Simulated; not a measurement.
# Be3N2 (P6_3/mmc): H_N, q = 0, part 2 of 2

One charge state (0) of a hydrogen on a lattice site in Be3N2 (P6_3/mmc), run in a cell of 120 host atoms with 1 N taken out and 1 H put in.

Plane-wave PAW DFT, PBEsol; relaxation and single points of a defect supercell.

So far: The structure; Relaxing the atoms, PBEsol.

## (3) Single point on the relaxed structure

Level of this step: plane-wave PAW DFT, PBEsol; single point of a neutral defect supercell on the structure relaxed with PBEsol.

Defect states can disperse in a cell of this size, so the energy is taken again at a 2×2×2 shifted mesh, on the relaxed structure. This run also reports how far each state near the gap is spread, and the spin density at the nuclei.

The sampling is now a 2×2×2 shifted mesh.

q0_M2.point/input.yaml

```yaml
crystal:
  checkpoint: "../q0_M2.relax.run"
  host: checkpoint
basis:
  ecutwfc: 420
  xc_grid: 2
hamiltonian:
  xc: pbesol
kpoints:
  mp_grid: { grid: [2, 2, 2], shift: [0.5, 0.5, 0.5] }
magnetization:
  spin_polarized: true
  initial_magnetization: 2
  spin_locking: { lock_magnetization: hard }
scf:
  occupations: { method: fermi_dirac, width: 0.01 }
  max_iter: 100
output:
  forces: true
  eigenvalues: true
  charged_corrections:
    epsilon: [4.54, 4.54, 5.47]
    static_epsilon: [11.71, 11.71, 32.82]
    defect_position: [0.5, 0.5, 0.5]
  eigenstates: { localisation: true }
  populations: true
  efg: {}
  band_densities: [{ bands: [v1, v1] }, { bands: [c1, c1] }]
  write_density: true
  write_potential: true
  volumetric_format: npy
  elf: true
checkpoint:
  read: "../q0_M2.relax.run"
  write: "../q0_M2.point.run"
  compress: false
  write_wavefunctions: false
  write_every: 100000
```

The run is started by

```sh
> dft run input.yaml --threads 4 --pin off --max-ram 7536MiB --backend cpu --events-out ev --progress --plain --runs-dir out
```

Numbers of over 12 decimals in the logs are rounded to 6 here.

The program printed:

```text
[...]
crystal.checkpoint: the structure is that of <dir>, a `relax` run, at its step 11: its result, under pbesol at a charge of 0 e; 120 atoms read, 0 with a starting moment; crystal.structure_sha256 for this input is
[...]
Crystal: 120 atoms, lattice volume = 812.349 Å³
Basis set: ecut = 420 eV, 15933 PW (Γ), exchange–correlation on 144×144×144 points (8 copies of the dense FFT grid, shifted against one another)
Bands: 311, of which v1, the nominal top of the filled ones, is band 190 counted from 1 (189 counted from 0)
Symmetry: 1 space group operations
[...]
k-points: 4 of 8 (time reversal used)
[...]
Starting moments: Σ|m| = 2 μB on 120 of 120 sites; this step starts from the density that it was given
[...]
iter 1 solved again at ethr=4.32e-7 eV; its pass at ethr=3.10e-3 eV (dr2=1.64e-3 eV) is discarded
[...]
SCF iter   7: F=-24436.901945 eV  HF=-24436.901945 eV  |F-HF|=3.64e-10  |Δ(HF+E_count)|=  3.86e-10  Δρ=4.09e-7 (↑4.09e-7 ↓2.50e-7)  dr2=2.33e-9  dr2_m=3.50e-10  M=2.000 μB ∫|m|=2.049 μB  ethr=1.30e-11  ⟨swp⟩=6.5  Hψ=9765  notcnv=0
SCF 1 converged in 7 iterations: F = -24436.901945 eV  dr2 = 2.33e-9
[...]
SCF converged after 7 iterations
Stability checked in part: among states of this total moment the steps that led to this state did not find it unstable. No probe was made; neither looks for a lower state of another moment (fixed_total_moment; see scf.lower_state_search)
Magnetization: 2.0000 μB (191.0000 up, 189.0000 down)
Absolute magnetization: 2.0507 μB (∫|ρ↑−ρ↓|, with the PAW one-centre terms)
[...]
Per-site moments (μB) at R_I (Å): [(0.000117489, 0.686663), (7.48734524948551e-5, 0.687006), (9.745285850749302e-5, 0.686443), [... 117 left out ...]
Free energy (F): -24436.901945 eV
[...]
Internal energy: -24436.901945 eV  (E = F + TS)
E sigma→0 (E₀):  -24436.901945 eV
Fermi energy:    10.997598 (↑ 11.222643, ↓ 9.361540) eV
[...]
--- Forces (eV/Å), atoms counted from 1 ---
  atom   1  Be    -0.00011192    -0.00296531    -0.00058121
  atom   2  Be     0.00145154    -0.00137356     0.00307107
  [... 3 atoms left out ...]
  atom   6  Be    -0.04687049     0.04690707    -0.01987855
  [... 35 atoms left out ...]
  atom  42  Be     0.02509135    -0.00318780     0.05435165
  [... 27 atoms left out ...]
  atom  70  Be    -0.00688984    -0.00135126    -0.00750829
  [... 23 atoms left out ...]
  atom  94  Be     0.02120364    -0.04185982    -0.01466222
  atom  95  Be     0.00332804     0.02284528    -0.03287767
  [... 5 atoms left out ...]
  atom 101  Be     0.01002579    -0.04459833     0.01337103
  [... 1 atom left out ...]
  atom 103  Be     0.00783623     0.01454892     0.00078327
  [... 2 atoms left out ...]
  atom 106  Be    -0.01525833    -0.02475574     0.00098871
  [... 5 atoms left out ...]
  atom 112  H      0.02764479     0.03204587     0.00255632
  [... 5 atoms left out ...]
  atom 118  N      0.00442705     0.00821626    -0.01189700
  [... 2 atoms left out ...]
  max |Σ_I F_I| component: 4.63e-6 eV/Å
--- PAW observables at the nuclei: V_zz in 10²¹ V/m², potentials from the cell's mean, atoms counted from 1 ---
  [... 10 lines on atoms farther from the defect left out ...]
  atom   6  Be V_zz =    -0.283956   η = 0.4450   by run symmetry: allowed
            electrostatic potential = -243.952731 V   contact ρ = 235.687545 e/Å³   contact ρ_s (e/Å³): all electrons +0.297263, valence +0.355141
  [... 70 lines on atoms farther from the defect left out ...]
  atom  42  Be V_zz =    -0.270183   η = 0.2008   by run symmetry: allowed
[...]
atom  70  Be V_zz =    -0.278344   η = 0.6164   by run symmetry: allowed
[...]
atom  94  Be V_zz =    -0.294180   η = 0.7792   by run symmetry: allowed
[...]
atom  95  Be V_zz =    -0.272803   η = 0.2062   by run symmetry: allowed
[...]
atom 101  Be V_zz =    -0.285485   η = 0.4500   by run symmetry: allowed
[...]
atom 103  Be V_zz =    +1.327943   η = 0.0088   by run symmetry: allowed
[...]
atom 106  Be V_zz =    +1.310267   η = 0.0273   by run symmetry: allowed
[...]
atom 112  H  V_zz =    +0.386833   η = 0.8135   by run symmetry: allowed
[...]
atom 118  N  V_zz =    +2.958204   η = 0.1508   by run symmetry: allowed
[...]
--- Band table (eV; the first three rows and the last of 8) ---
[...]
[... further k-points left out ...]
--- Löwdin populations: 120 sites ---
  site symbol       q [e]    m [muB]
     0     Be      0.5211     0.0001
     1     Be      0.5207     0.0001
  [... 3 atoms left out ...]
     5     Be      0.6348     0.1271
  [... 35 atoms left out ...]
    41     Be      0.5849     0.0712
  [... 27 atoms left out ...]
    69     Be      0.6437     0.1381
  [... 23 atoms left out ...]
    93     Be      0.5490     0.0281
    94     Be      0.6506     0.1449
  [... 5 atoms left out ...]
   100     Be      0.6020     0.0886
  [... 1 atom left out ...]
   102     Be      0.5266     0.0017
  [... 2 atoms left out ...]
   105     Be      0.5305     0.0045
  [... 5 atoms left out ...]
   111      H      1.5270     0.0140
  [... 5 atoms left out ...]
   117      N      6.8403    -0.0016
  [... 2 atoms left out ...]
  spilling = 0.051545 (of n_electrons = 380.000000)
--- Band densities, each state counted as filled ---
  window                                       electrons  max residual (eV)  cut levels
  bands: [v1, v1]                    1.000000 + 1.000000             4.5e-4           0
  bands: [c1, c1]                    1.000000 + 1.000000             4.5e-4           0
```

It took 4.1 min on 4 threads of Arm Neoverse V2, shared host; peak memory 5.2 GiB.

Under PBEsol at a 2×2×2 shifted mesh the largest force component on this structure is 0.07 eV/Å.

States next to the filling edge at the first k-point, on the run's own zero (eigenstates.tsv). The participation number counts the atoms that a state is spread over, of 120; bands count from 0.

```tsv
spin	band	energy (eV)	occupation	participation	largest share on	share
down	183	7.091	1.00	61.6	N79	0.03
down	184	7.152	1.00	49.9	N120	0.04
down	185	7.215	1.00	60.7	N120	0.03
down	186	7.244	1.00	58.7	N115	0.04
down	187	7.252	1.00	58.8	N60	0.04
down	188	7.525	1.00	62.4	N26	0.03
down	189	11.178	0.00	14.1	Be70	0.17
down	190	11.622	0.00	24.1	H112	0.10
down	191	11.997	0.00	27.8	H112	0.11
down	192	12.236	0.00	94.0	Be107	0.02
down	193	12.244	0.00	100.2	Be108	0.02
up	185	7.197	1.00	60.8	N120	0.04
up	186	7.234	1.00	59.6	N115	0.04
up	187	7.242	1.00	57.9	N60	0.04
up	188	7.509	1.00	61.5	N26	0.03
up	189	10.205	1.00	11.8	Be70	0.18
up	190	10.807	1.00	14.9	H112	0.13
up	191	11.668	0.00	24.7	H112	0.12
up	192	12.197	0.00	107.8	Be96	0.01
up	193	12.209	0.00	90.2	Be108	0.02
up	194	12.476	0.00	79.3	Be47	0.03
up	195	12.784	0.00	87.4	Be77	0.03
```

Under PBEsol at the first k-point of a 2×2×2 shifted mesh, the highest filled state is spin up, spread over 15 of 120 atoms, and the lowest empty one, 0.37 eV above it, is spin down, spread over 14 of 120 atoms.

Löwdin populations of the atoms near the centre, and their excess over far atoms of the same element, which can also hold differences between inequivalent host sites (the log counts sites from 0):

```tsv
atom	distance from the centre (Å)	electrons	excess
H112	0.49	1.527	-
Be101	1.87	0.602	0.082
Be42	1.88	0.585	0.065
Be70	1.90	0.644	0.124
Be94	1.90	0.549	0.029
Be6	1.91	0.635	0.115
Be95	1.91	0.651	0.130
Be106	2.38	0.530	0.010
```

The largest moments in the atoms' spheres: Be95 0.06, H112 0.06, Be70 0.06, Be6 0.06, Be101 0.05, Be42 0.04 μB.

Isotropic hyperfine couplings from the contact spin densities (Fermi contact term with core polarisation, no dipolar part), the largest:

```tsv
atom	isotope	distance from the centre (Å)	contact spin density (e/Å³)	A (MHz)
H112	1H	0.49	0.121	39.9
Be95	9Be	1.91	0.326	-15.2
Be6	9Be	1.91	0.297	-13.8
Be70	9Be	1.90	0.290	-13.5
Be101	9Be	1.87	0.274	-12.7
Be42	9Be	1.88	0.252	-11.7
N114	14N	2.89	0.372	8.9
N23	14N	2.88	0.355	8.5
N113	14N	2.89	0.326	7.8
N54	14N	2.90	0.324	7.8
```

Spin density in the ac plane at fractional y = 0.500, through the centre, with atoms of Be and N and H within 0.45 Å of it.

Ten even steps from '0' (0.00 e/Å³) to '9' (0.14 e/Å³), each cell a mean:
```
0000000000000000000000000000
0000000000000000000000000000
0000000000000000000000000000
0000000000000000000000000000
0000000000000000000010000000
0000000000000000011110000000
0000000000000000011000000000
0000000000000000000000000000
0000000000000011220011000000
0000000001111012563122100000
0000000001331003796111100000
0000000002553003797200000000
0000000002664002575200000000
0000000111452001343100000000
0000000110121001221100000000
0000000000000000010000000000
0000000000000000000000000000
0000000000100000000000000000
0000000000000000000000000000
0000000000000000000000000000
0000000000000000000000000000
0000000000000000000000000000
0000000000000000000000000000
0000000000000000000000000000
```
Columns run along a (9.8 Å), rows up along c (9.7 Å). Atoms in or near the plane, at fractional coordinates: Be at (0.33, 0.08), Be at (0.16, 0.58), Be at (0.17, 0.92), Be at (0.32, 0.43), Be at (0.00, 0.25), Be at (0.00, 0.75), N at (0.00, 0.00), N at (0.00, 0.50), N at (0.33, 0.25), N at (0.17, 0.75), Be at (0.83, 0.08), Be at (0.68, 0.58), Be at (0.67, 0.92), Be at (0.84, 0.42) and more.

Electrostatic potential energy in the ac plane at fractional y = 0.500, through the centre, with atoms of Be and N and H within 0.45 Å of it. With pseudopotentials it is smooth inside the atoms' cores, unlike the true potential.

Ten even steps from '0' (-47 eV) to '9' (12 eV), each cell a mean:
```
0487447899997204874478999972
7885115899999878851158999998
9986336899999999863368999999
8998778999999989987789999998
4687447999998657874479999985
1474005999997314740049999962
2585116999997324751159999974
7898678999998767986689999997
9997568999999999986579999999
9984126899999999962148999999
3685236899999999973148999985
0278678888898899987678888860
0489998753688899999998645762
7899999620379999999997402687
9999999743589999999998524799
8999999987899889999999877898
5799999953588546899999635886
1489999810166214899998201662
2589999841277425899998302773
7899999987798778999999867987
9999999875689999999998756899
9999999731269999999997313799
3699999741378536999997413785
0289888876786002898888767860
```
Columns run along a (9.8 Å; values clipped at the 3rd and 97th percentile), rows up along c (9.7 Å). Atoms in or near the plane, at fractional coordinates: Be at (0.33, 0.08), Be at (0.16, 0.58), Be at (0.17, 0.92), Be at (0.32, 0.43), Be at (0.00, 0.25), Be at (0.00, 0.75), N at (0.00, 0.00), N at (0.00, 0.50), N at (0.33, 0.25), N at (0.17, 0.75), Be at (0.83, 0.08), Be at (0.68, 0.58), Be at (0.67, 0.92), Be at (0.84, 0.42) and more.

ELF in the ac plane at fractional y = 0.500, through the centre, with atoms of Be and N and H within 0.45 Å of it. It is the smooth field of the valence electrons, not physical close to the nuclei.

Ten even steps from '_' (0.00) to '@' (0.89), each cell a mean:
```
++%%@@++____..::....::**%%**++%%@@++____..::....::**%%**
%%%%##::______....__..==##%%%%%%##::______....__..==##%%
++==--::........______..--==++==--..........______..--==
..::==##%%%%**--..______......::==##%%%%**--..______....
__--%%@@%%%%%%**..____....____--%%@@%%%%%%**..____....__
__==@@%%::--%%##::____....____--@@%%----%%##::____....__
__==@@@@++++%%**::____....____--@@@@++++%%##::____....__
__::**%%@@@@%%++..____....____--##%%@@@@%%++..____......
::::--==++++==::________......::==++**++==::..____....::
##**==..______..____..........::==--______....__..::++##
##@@%%==____..::....--++**++----**++..____::::..::++%%%%
::##@@++....::::..::++%%@@@@**==**##--....::::..::##%%++
==%%%%==....::::____==%%@@@@**==++**==::::::..__::##@@**
%%%%**::__......____..++****--::--==::......______==%%%%
++==::..____....::::::--::............____....::..::--==
......______::++%%%%%%**==..__......____..++##%%%%**--..
____....____--##%%##%%@@##..____....____--##%%##%%@@**..
____....____==%%**..++@@%%..____....____==%%**..++@@%%..
____....____==%%##++##@@##..____....____==%%##==##@@##..
__....______::**%%@@@@##==..__....______::**%%@@@@%%++..
::::..______..::==++==--::::::::..______..--++**++--::::
##**==..____....______--**####**==..____....______--++##
%%%%##==........____..##@@%%%%%%##==........____..##@@%%
..##%%++....::::....::##%%==..##%%++....::::..__--##%%==
```
Columns run along a (9.8 Å), rows up along c (9.7 Å). Atoms in or near the plane, at fractional coordinates: Be at (0.33, 0.08), Be at (0.16, 0.58), Be at (0.17, 0.92), Be at (0.32, 0.43), Be at (0.00, 0.25), Be at (0.00, 0.75), N at (0.00, 0.00), N at (0.00, 0.50), N at (0.33, 0.25), N at (0.17, 0.75), Be at (0.83, 0.08), Be at (0.68, 0.58), Be at (0.67, 0.92), Be at (0.84, 0.42) and more.

## (4) Summary of results

```json
{"charge": "0", "total moment": "2.00 μB, locked in the input", "energy over the lowest state of this charge, uncorrected": "1.10 eV", "energy gained in the first finished relaxation of this state as set up": "3.09 eV, from the randomly displaced start", "largest displacement from the ideal sites": "0.49 Å", "neighbours of H112": "Be 1.52, Be 1.61, Be 1.74, Be 2.16, Be 2.27, Be 2.32, Be 2.36 Å", "move of H112 off its site": "0.49 Å", "highest filled state at the first k-point": "spin up, spread over 15 of 120 atoms", "lowest empty state at the first k-point": "0.37 eV above it, spin down, spread over 14 of 120 atoms", "largest contact hyperfine coupling": "40 MHz (1H, H112)"}
```

In words: At charge 0 the cell relaxes by 3.09 eV from its start (a figure that depends in part on that start) in its first finished relaxation; after the last one (PBEsol) atoms stand up to 0.49 Å from the ideal sites; at the first k-point the highest filled state is spread over 15 of 120 atoms and the lowest empty one lies 0.37 eV above it. place-levels (PBEsol) holds charge 0 at 0 μB (lowest) and 2 μB (1.10 eV over the lowest), and puts (+1/0) at 2.15 eV (no change of the lowest state) and (0/−1) at 3.61 eV above the valence top, with a gap of 3.25 eV. Another run of this charge, with another spin or start, lies 1.10 eV lower under PBEsol at a 2×2×2 shifted mesh, so this is not the ground state. The energy fell by 3.086 eV from the randomly displaced start; against the sites as typed, H112 ends farthest off, by 0.49 Å. Limits: PBEsol makes the gap too small and tends to spread out bound carriers.

[Logs are printed without paths, hosts, clocks, repeated set-up lines and the standing remarks that a program may print on its own settings, such as how far it seeks lower states.]

[Hosts, paths, dates, database ids (printed as entryN), source tags and the programs' standing remarks are cut or masked in the printed files.]

[A defect's name tells the site on which it was built; relaxed atoms can leave that site.]

[For some hosts the program warned that the k-mesh of the response run may be too coarse for force constants and the static dielectric constant; such warnings are not shown here.]
